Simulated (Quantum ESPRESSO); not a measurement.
## CaCo2P2: magnetism against biaxial strain

Wanted: the trend of the moments of CaCo2P2 with biaxial strain.

Program: Quantum ESPRESSO 7.5. Level of theory: PBEsol; plane waves with GBRV 1.5 PBEsol potentials, no spin-orbit coupling. Results are calculated unless marked as measured.

## 1. The structure

The structure is tetragonal, space group I4/mmm (No. 139). The conventional cell has a = 3.846 Å, b = 3.846 Å, c = 9.520 Å, α = 90.00°, β = 90.00°, γ = 90.00°. Nearest to Ca lie 10 P at 3.00 to 3.48 Å and 8 Co at 3.06 Å. Nearest to Co lie 4 P at 2.22 Å and 4 Co at 2.72 Å and 4 Ca at 3.06 Å. Nearest to P lie 4 Co at 2.22 Å and 5 P at 2.56 to 3.50 Å and 5 Ca at 3.00 to 3.48 Å. Farther neighbours are not listed.

The cell comes from Materials Project 2023-11-01, a database of computed structures, and need not be the stable phase.

## 2. Biaxial 0.94, ferro ++

Lengths in the Cartesian xy plane scale by the factor; z is kept. Atoms keep their fractional places. Seeded atoms are those given a starting moment.

The input, pw.in:

```
&CONTROL
  calculation = 'scf'
  prefix = 'pwscf'
  outdir = './tmp'
  pseudo_dir = './pseudo'
  disk_io = 'nowf'
  tprnfor = .true.
  tstress = .true.
/
&SYSTEM
  ibrav = 0
  nat = 5
  ntyp = 3
  ecutwfc = 40
  ecutrho = 280
  nbnd = 39
  occupations = 'smearing'
  smearing = 'fd'
  degauss = 0.00999582
  nspin = 2
  starting_magnetization(1) = 0
  starting_magnetization(2) = 0.1176
  starting_magnetization(3) = 0
/
&ELECTRONS
  conv_thr = 1d-08
  electron_maxstep = 150
  mixing_beta = 0.3
/
ATOMIC_SPECIES
Ca     40.0780 ca_pbesol_v1.uspp.F.UPF
Co     58.9332 co_pbesol_v1.2.uspp.F.UPF
P      30.9738 p_pbesol_v1.5.uspp.F.UPF
CELL_PARAMETERS bohr
  -3.4154826143    3.4154826143    8.9949861890
   3.4154826143   -3.4154826143    8.9949861890
   3.4154826143    3.4154826143   -8.9949861890
ATOMIC_POSITIONS crystal
Ca      0.0000000000    0.0000000000    0.0000000000
Co      0.2500000000    0.7500000000    0.5000000000
Co      0.7500000000    0.2500000000    0.5000000000
P       0.6343299000    0.6343299000    0.0000000000
P       0.3656701000    0.3656701000    0.0000000000
K_POINTS automatic
10 10 10 0 0 0
```

Command:

```bash
> OMP_NUM_THREADS=1 mpirun -n 8 pw.x -nk 8 -in pw.in > pw.out
```

The program printed:

```text
Program PWSCF v.7.5 starts

     Message from routine setup:
     using ibrav=0 with symmetry is DISCOURAGED, use correct ibrav instead

     K-points division:     npool     =       8
     Subspace diagonalization in iterative solution of the eigenvalue problem:

     bravais-lattice index     =            0
     lattice parameter (alat)  =      10.2098  a.u.
     unit-cell volume          =     419.7248 (a.u.)^3
     number of atoms/cell      =            5
     number of atomic types    =            3
     number of electrons       =        54.00
     number of Kohn-Sham states=           39
     kinetic-energy cutoff     =      40.0000  Ry
     charge density cutoff     =     280.0000  Ry
     scf convergence threshold =      1.0E-08
     mixing beta               =       0.3000
     number of iterations used =            8  plain     mixing
     Exchange-correlation= SLA  PW   PSX  PSC
                           (   1   4  10   8   0   0   0)

     celldm(1)=  10.209839  celldm(2)=   0.000000  celldm(3)=   0.000000
     celldm(4)=   0.000000  celldm(5)=   0.000000  celldm(6)=   0.000000

     crystal axes: (cart. coord. in units of alat)
               a(1) = (  -0.334529   0.334529   0.881012 )
               a(2) = (   0.334529  -0.334529   0.881012 )
               a(3) = (   0.334529   0.334529  -0.881012 )

     reciprocal axes: (cart. coord. in units 2 pi/alat)
               b(1) = (  0.000000  1.494641  0.567529 )
               b(2) = (  1.494641  0.000000  0.567529 )
               b(3) = (  1.494641  1.494641  0.000000 )

     PseudoPot. # 1 for Ca read from file:
     ca_pbesol_v1.uspp.F.UPF
     Pseudo is Ultrasoft + core correction, Zval = 10.0

     PseudoPot. # 2 for Co read from file:
     co_pbesol_v1.2.uspp.F.UPF
     Pseudo is Ultrasoft + core correction, Zval = 17.0

     PseudoPot. # 3 for P  read from file:
     p_pbesol_v1.5.uspp.F.UPF
     Pseudo is Ultrasoft + core correction, Zval =  5.0

     atomic species   valence    mass     pseudopotential
     Ca               10.00    40.07800     Ca( 1.00)
     Co               17.00    58.93320     Co( 1.00)
     P                 5.00    30.97380     P ( 1.00)

     Starting magnetic structure
     atomic species   magnetization
     Ca              0.000
     Co              0.118
     P               0.000

     16 Sym. Ops., with inversion, found

   Cartesian axes

     site n.     atom                  positions (alat units)
         1        Ca     tau(   1) = (   0.0000000   0.0000000   0.0000000  )
         2        Co     tau(   2) = (   0.3345285   0.0000000   0.4405058  )
         3        Co     tau(   3) = (   0.0000000   0.3345285   0.4405058  )
         4        P      tau(   4) = (   0.0000000  -0.0000000   1.1177039  )
         5        P      tau(   5) = (   0.0000000   0.0000000   0.6443191  )

     number of k points=   102  Fermi-Dirac smearing, width (Ry)=  0.0100

     Number of k-points >= 100: set verbosity='high' to print them.

     Dense  grid:    33243 G-vectors     FFT dimensions: (  60,  60,  60)

     Smooth grid:    14417 G-vectors     FFT dimensions: (  45,  45,  45)

     Check: negative core charge=   -0.000023
     Generating pointlists ...
     new r_m :   0.2182 (alat units)  2.2279 (a.u.) for type    1
     new r_m :   0.1616 (alat units)  1.6498 (a.u.) for type    2
     new r_m :   0.1616 (alat units)  1.6498 (a.u.) for type    3

     Initial potential from superposition of free atoms

     starting charge      51.9945, renormalised to      54.0000
     Starting wfcs are   44 randomized atomic wfcs

     Self-consistent Calculation

     iteration #  1     ecut=    40.00 Ry     beta= 0.30
     Davidson diagonalization with overlap
     ethr =  1.00E-02,  avg # of iterations =  4.9

     total energy              =    -695.35905287 Ry
     estimated scf accuracy    <      20.11060597 Ry

     total magnetization       =     1.82 Bohr mag/cell
     absolute magnetization    =     2.14 Bohr mag/cell

     iteration #  2     ecut=    40.00 Ry     beta= 0.30
     Davidson diagonalization with overlap
     ethr =  1.00E-02,  avg # of iterations =  3.0

     total energy              =    -701.19097373 Ry
     estimated scf accuracy    <      25.06576954 Ry

     total magnetization       =     0.19 Bohr mag/cell
     absolute magnetization    =     0.25 Bohr mag/cell

     [... further iterations left out ...]

     iteration # 18     ecut=    40.00 Ry     beta= 0.30
     Davidson diagonalization with overlap
     ethr =  2.08E-10,  avg # of iterations =  4.1

     total energy              =    -702.66221552 Ry
     estimated scf accuracy    <       0.00000002 Ry

     total magnetization       =     0.01 Bohr mag/cell
     absolute magnetization    =     0.01 Bohr mag/cell

     iteration # 19     ecut=    40.00 Ry     beta= 0.30
     Davidson diagonalization with overlap
     ethr =  3.78E-11,  avg # of iterations =  4.1

     Magnetic moment per site  (integrated on atomic sphere of radius R)
     atom   1 (R=0.218)  charge=  8.4933  magn= -0.0000
     atom   2 (R=0.162)  charge= 14.9303  magn= -0.0002
     atom   3 (R=0.162)  charge= 14.9303  magn= -0.0002
     atom   4 (R=0.162)  charge=  2.3295  magn= -0.0000
     atom   5 (R=0.162)  charge=  2.3295  magn= -0.0000

     End of self-consistent calculation

     Number of k-points >= 100: set verbosity='high' to print the bands.

     the Fermi energy is    15.7185 ev

!    total energy              =    -702.66221619 Ry
     estimated scf accuracy    <          6.4E-09 Ry
     smearing contrib. (-TS)   =      -0.01608062 Ry
     internal energy E=F+TS    =    -702.64613557 Ry

     The total energy is F=E-TS. E is the sum of the following terms:
     one-electron contribution =    -481.20089362 Ry
     hartree contribution      =     271.40166462 Ry
     xc contribution           =     -89.20273461 Ry
     ewald contribution        =    -403.64417197 Ry

     total magnetization       =    -0.00 Bohr mag/cell
     absolute magnetization    =     0.00 Bohr mag/cell

     convergence has been achieved in  19 iterations

     Forces acting on atoms (cartesian axes, Ry/au):

     atom    1 type  1   force =     0.00000000    0.00000000    0.00000000
     atom    2 type  2   force =     0.00000000    0.00000000    0.00000000
     atom    3 type  2   force =     0.00000000    0.00000000    0.00000000
     atom    4 type  3   force =     0.00000000    0.00000000   -0.06797575
     atom    5 type  3   force =     0.00000000    0.00000000    0.06797575

     Total force =     0.096132     Total SCF correction =     0.000056

     Computing stress (Cartesian axis) and pressure

          total   stress  (Ry/bohr**3)                   (kbar)     P=      204.54
   0.00159240   0.00000000   0.00000000          234.25        0.00        0.00
   0.00000000   0.00159240  -0.00000000            0.00      234.25       -0.00
  -0.00000000  -0.00000000   0.00098654           -0.00       -0.00      145.13

=------------------------------------------------------------------------------=
   JOB DONE.
=------------------------------------------------------------------------------=
```

Wall time 4.5 min (8 MPI ranks of Arm Neoverse N1, shared host); peak memory 1.1 GiB.

Spin moment in the atom's sphere by atom:

| atom | spin moment in the atom's sphere (μB) |
| --- | --- |
| Ca1 | 0.0000 |
| Co2 | -0.0002 |
| Co3 | -0.0002 |
| P4 | 0.0000 |
| P5 | 0.0000 |

Read from the output:

| Item | Value |
| --- | --- |
| smearing term TS | 0.2188 eV |
| pressure | 20.45 GPa |
| magnetization | 0 μB |
| absolute magnetization | 0 μB |
| final state | non-magnetic |

## 3. Biaxial 0.94, antiferro +-

Edit pw.in of step 2 so:

```diff
@@ -12,6 +12,6 @@
   nat = 5
-  ntyp = 3
+  ntyp = 4
   ecutwfc = 40
   ecutrho = 280
-  nbnd = 39
+  nbnd = 37
   occupations = 'smearing'
@@ -22,3 +22,4 @@
   starting_magnetization(2) = 0.1176
-  starting_magnetization(3) = 0
+  starting_magnetization(3) = -0.1176
+  starting_magnetization(4) = 0
 /
@@ -31,3 +32,4 @@
 Ca     40.0780 ca_pbesol_v1.uspp.F.UPF
-Co     58.9332 co_pbesol_v1.2.uspp.F.UPF
+Co1    58.9332 co_pbesol_v1.2.uspp.F.UPF
+Co2    58.9332 co_pbesol_v1.2.uspp.F.UPF
 P      30.9738 p_pbesol_v1.5.uspp.F.UPF
@@ -39,4 +41,4 @@
 Ca      0.0000000000    0.0000000000    0.0000000000
-Co      0.2500000000    0.7500000000    0.5000000000
-Co      0.7500000000    0.2500000000    0.5000000000
+Co1     0.2500000000    0.7500000000    0.5000000000
+Co2     0.7500000000    0.2500000000    0.5000000000
 P       0.6343299000    0.6343299000    0.0000000000
```

The program printed:

```text
     [... lines left out ...]
Program PWSCF v.7.5 starts
     [... lines left out ...]
     number of atoms/cell      =            5
     [... lines left out ...]
     number of electrons       =        54.00
     number of Kohn-Sham states=           37
     kinetic-energy cutoff     =      40.0000  Ry
     charge density cutoff     =     280.0000  Ry
     scf convergence threshold =      1.0E-08
     [... lines left out ...]
      8 Sym. Ops. (no inversion) found
     [... lines left out ...]
     number of k points=   102  Fermi-Dirac smearing, width (Ry)=  0.0100
     [... lines left out ...]
     iteration # 18     ecut=    40.00 Ry     beta= 0.30
     [... lines left out ...]
     Magnetic moment per site  (integrated on atomic sphere of radius R)
     atom   1 (R=0.218)  charge=  8.4933  magn=  0.0000
     atom   2 (R=0.162)  charge= 14.9302  magn=  0.0004
     atom   3 (R=0.162)  charge= 14.9302  magn=  0.0004
     atom   4 (R=0.162)  charge=  2.3295  magn=  0.0000
     atom   5 (R=0.162)  charge=  2.3295  magn=  0.0000
     [... lines left out ...]
     the Fermi energy is    15.7185 ev
!    total energy              =    -702.66221620 Ry
     estimated scf accuracy    <          1.8E-09 Ry
     smearing contrib. (-TS)   =      -0.01608052 Ry
     [... lines left out ...]
     total magnetization       =     0.00 Bohr mag/cell
     absolute magnetization    =     0.00 Bohr mag/cell
     convergence has been achieved in  18 iterations
     [... lines left out ...]
     Total force =     0.096133     Total SCF correction =     0.000007
     [... lines left out ...]
          total   stress  (Ry/bohr**3)                   (kbar)     P=      203.47
     [... lines left out ...]
```

It took 3.9 min on 8 MPI ranks; peak memory 1.2 GiB; 31 min of CPU time.

Spin moment in the atom's sphere by atom:

| atom | spin moment in the atom's sphere (μB) |
| --- | --- |
| Ca1 | 0.0000 |
| Co2 | 0.0004 |
| Co3 | 0.0004 |
| P4 | 0.0000 |
| P5 | 0.0000 |

This step gave:

```
smearing term TS       : 0.2188 eV
pressure               : 20.35 GPa
magnetization          : 0 μB
absolute magnetization : 0 μB
final state            : non-magnetic
```

## 4. Biaxial 0.94, no spin polarisation

The input, pw.in:

```
&CONTROL
  calculation = 'scf'
  prefix = 'pwscf'
  outdir = './tmp'
  pseudo_dir = './pseudo'
  disk_io = 'nowf'
  tprnfor = .true.
  tstress = .true.
/
&SYSTEM
  ibrav = 0
  nat = 5
  ntyp = 3
  ecutwfc = 40
  ecutrho = 280
  nbnd = 37
  occupations = 'smearing'
  smearing = 'fd'
  degauss = 0.00999582
/
&ELECTRONS
  conv_thr = 1d-08
  electron_maxstep = 150
  mixing_beta = 0.3
/
ATOMIC_SPECIES
Ca     40.0780 ca_pbesol_v1.uspp.F.UPF
Co     58.9332 co_pbesol_v1.2.uspp.F.UPF
P      30.9738 p_pbesol_v1.5.uspp.F.UPF
CELL_PARAMETERS bohr
  -3.4154826143    3.4154826143    8.9949861890
   3.4154826143   -3.4154826143    8.9949861890
   3.4154826143    3.4154826143   -8.9949861890
ATOMIC_POSITIONS crystal
Ca      0.0000000000    0.0000000000    0.0000000000
Co      0.2500000000    0.7500000000    0.5000000000
Co      0.7500000000    0.2500000000    0.5000000000
P       0.6343299000    0.6343299000    0.0000000000
P       0.3656701000    0.3656701000    0.0000000000
K_POINTS automatic
10 10 10 0 0 0
```

The program printed:

```text
     [... lines left out ...]
Program PWSCF v.7.5 starts
     [... lines left out ...]
     number of atoms/cell      =            5
     [... lines left out ...]
     number of electrons       =        54.00
     number of Kohn-Sham states=           37
     kinetic-energy cutoff     =      40.0000  Ry
     charge density cutoff     =     280.0000  Ry
     scf convergence threshold =      1.0E-08
     [... lines left out ...]
     16 Sym. Ops., with inversion, found
     [... lines left out ...]
     number of k points=   102  Fermi-Dirac smearing, width (Ry)=  0.0100
     [... lines left out ...]
     iteration # 13     ecut=    40.00 Ry     beta= 0.30
     [... lines left out ...]
     the Fermi energy is    15.7185 ev
!    total energy              =    -702.66221992 Ry
     estimated scf accuracy    <          6.4E-09 Ry
     smearing contrib. (-TS)   =      -0.01608057 Ry
     [... lines left out ...]
     convergence has been achieved in  13 iterations
     [... lines left out ...]
     Total force =     0.096134     Total SCF correction =     0.000057
     [... lines left out ...]
          total   stress  (Ry/bohr**3)                   (kbar)     P=      203.14
     [... lines left out ...]
```

Run time: 97 s. Hardware: 8 MPI ranks; peak memory 0.77 GiB; 13 min of CPU time.

This step gave:

* smearing term TS: 0.2188 eV
* pressure: 20.31 GPa
* final state: non-magnetic (no spin polarisation)

## 5. Biaxial 1.06, ferro ++

Edit pw.in of step 4 so:

```diff
@@ -15,3 +15,3 @@
   ecutrho = 280
-  nbnd = 37
+  nbnd = 39
   occupations = 'smearing'
@@ -19,2 +19,6 @@
   degauss = 0.00999582
+  nspin = 2
+  starting_magnetization(1) = 0
+  starting_magnetization(2) = 0.1176
+  starting_magnetization(3) = 0
 /
@@ -30,5 +34,5 @@
 CELL_PARAMETERS bohr
-  -3.4154826143    3.4154826143    8.9949861890
-   3.4154826143   -3.4154826143    8.9949861890
-   3.4154826143    3.4154826143   -8.9949861890
+  -3.8515016714    3.8515016714    8.9949861890
+   3.8515016714   -3.8515016714    8.9949861890
+   3.8515016714    3.8515016714   -8.9949861890
 ATOMIC_POSITIONS crystal
```

The program printed:

```text
     [... lines left out ...]
Program PWSCF v.7.5 starts
     [... lines left out ...]
     number of atoms/cell      =            5
     [... lines left out ...]
     number of electrons       =        54.00
     number of Kohn-Sham states=           39
     kinetic-energy cutoff     =      40.0000  Ry
     charge density cutoff     =     280.0000  Ry
     scf convergence threshold =      1.0E-08
     [... lines left out ...]
     16 Sym. Ops., with inversion, found
     [... lines left out ...]
     number of k points=   102  Fermi-Dirac smearing, width (Ry)=  0.0100
     [... lines left out ...]
     iteration # 19     ecut=    40.00 Ry     beta= 0.30
     [... lines left out ...]
     Magnetic moment per site  (integrated on atomic sphere of radius R)
     atom   1 (R=0.232)  charge=  8.5494  magn= -0.0018
     atom   2 (R=0.172)  charge= 15.2373  magn=  0.7054
     atom   3 (R=0.172)  charge= 15.2373  magn=  0.7054
     atom   4 (R=0.172)  charge=  2.6914  magn=  0.0007
     atom   5 (R=0.172)  charge=  2.6914  magn=  0.0007
     [... lines left out ...]
     the Fermi energy is    11.6761 ev
!    total energy              =    -702.64392043 Ry
     estimated scf accuracy    <          1.9E-09 Ry
     smearing contrib. (-TS)   =      -0.01468139 Ry
     [... lines left out ...]
     total magnetization       =     1.40 Bohr mag/cell
     absolute magnetization    =     1.56 Bohr mag/cell
     convergence has been achieved in  19 iterations
     [... lines left out ...]
     Total force =     0.029756     Total SCF correction =     0.000016
     [... lines left out ...]
          total   stress  (Ry/bohr**3)                   (kbar)     P=     -156.31
     [... lines left out ...]
```

Wall time 4.5 min (8 MPI ranks); peak memory 1.2 GiB.

This step gave:

| Item | Value |
| --- | --- |
| smearing term TS | 0.1998 eV |
| pressure | -15.63 GPa |
| magnetization | 1.4 μB |
| absolute magnetization | 1.559 μB |
| final state | ferromagnetic |
| largest moment | 0.7054 μB |

## 6. The series

The runs not shown differ from these in the moved quantity alone.

Weakly magnetic means a largest site moment between 0.06 and 0.15 μB, which need not be converged. States, by row:

| biaxial | ferro ++ | antiferro +- | no spin polarisation |
| --- | --- | --- | --- |
| 0.94 | non-magnetic | non-magnetic | non-magnetic |
| 0.96 | weakly magnetic | non-magnetic | non-magnetic |
| 0.98 | ferromagnetic | non-magnetic | non-magnetic |
| 1 | ferromagnetic | non-magnetic | non-magnetic |
| 1.02 | ferromagnetic | non-magnetic | non-magnetic |
| 1.04 | ferromagnetic | non-magnetic | non-magnetic |
| 1.06 | ferromagnetic | non-magnetic | non-magnetic |

Largest site moment against biaxial:

| biaxial (factor) | ferro ++ (μB) | antiferro +- (μB) |
| --- | --- | --- |
| 0.9400 | 1.5e-4 | 4.4e-4 |
| 0.9600 | 0.123 | 4.8e-4 |
| 0.9800 | 0.323 | 4.2e-4 |
| 1.0000 | 0.440 | 4.1e-4 |
| 1.0200 | 0.535 | 8.9e-4 |
| 1.0400 | 0.622 | 5.3e-4 |
| 1.0600 | 0.705 | 3.5e-4 |

Energy less that of the parallel start against biaxial; values in meV a seeded atom:

| biaxial (factor) | antiferro +- | no spin polarisation |
| --- | --- | --- |
| 0.9400 | 0 | -0.0253 |
| 0.9600 | 0.0329 | 0.00733 |
| 0.9800 | 1.50 | 1.47 |
| 1.0000 | 4.58 | 4.55 |
| 1.0200 | 8.79 | 8.77 |
| 1.0400 | 14.0 | 13.9 |
| 1.0600 | 20.0 | 20.0 |

The energy over the lowest by biaxial; values in meV an atom:

| biaxial (factor) | ferro ++ | antiferro +- | no spin polarisation |
| --- | --- | --- | --- |
| 0.9400 | 84.7 | 84.7 | 84.7 |
| 0.9600 | 26.0 | 26.0 | 26.0 |
| 0.9800 | 0 | 0.599 | 0.589 |
| 1.0000 | 1.77 | 3.60 | 3.59 |
| 1.0200 | 27.2 | 30.7 | 30.7 |
| 1.0400 | 72.5 | 78.1 | 78.1 |
| 1.0600 | 134 | 143 | 142 |

## 7. Results

```yaml
moment_parallel_start: 1.5e-4 to 0.705 μB
states_met_from_these_starts: ferromagnetic, non-magnetic and weakly magnetic
```

In words: The parallel start holds a moment of 0.15 μB or more only at 0.98, 1, 1.02, 1.04 and 1.06. Some or all runs of the second start lost their moments or typed signs, and their energies are those of the state reached. The largest moment of the start antiferro +- lies between 3.5e-4 and 8.9e-4 μB. Energies are free energies at an electronic temperature of 1580 K, which lowers moments and differences where the moments are itinerant.

[Logs and program files are shortened in this print: banners, set-up blocks, solver, clock and traceback lines can be left out without a mark of their own.]

[Logs are printed without paths, hosts, clocks, repeated set-up lines and the standing remarks that a program may print on its own settings, such as how far it seeks lower states.]

[Hosts, paths, dates, database ids (printed as entryN), source tags and the programs' standing remarks are cut or masked in the printed files.]

[Where a cell is said to come from a database of computed structures, the database is the Materials Project.]
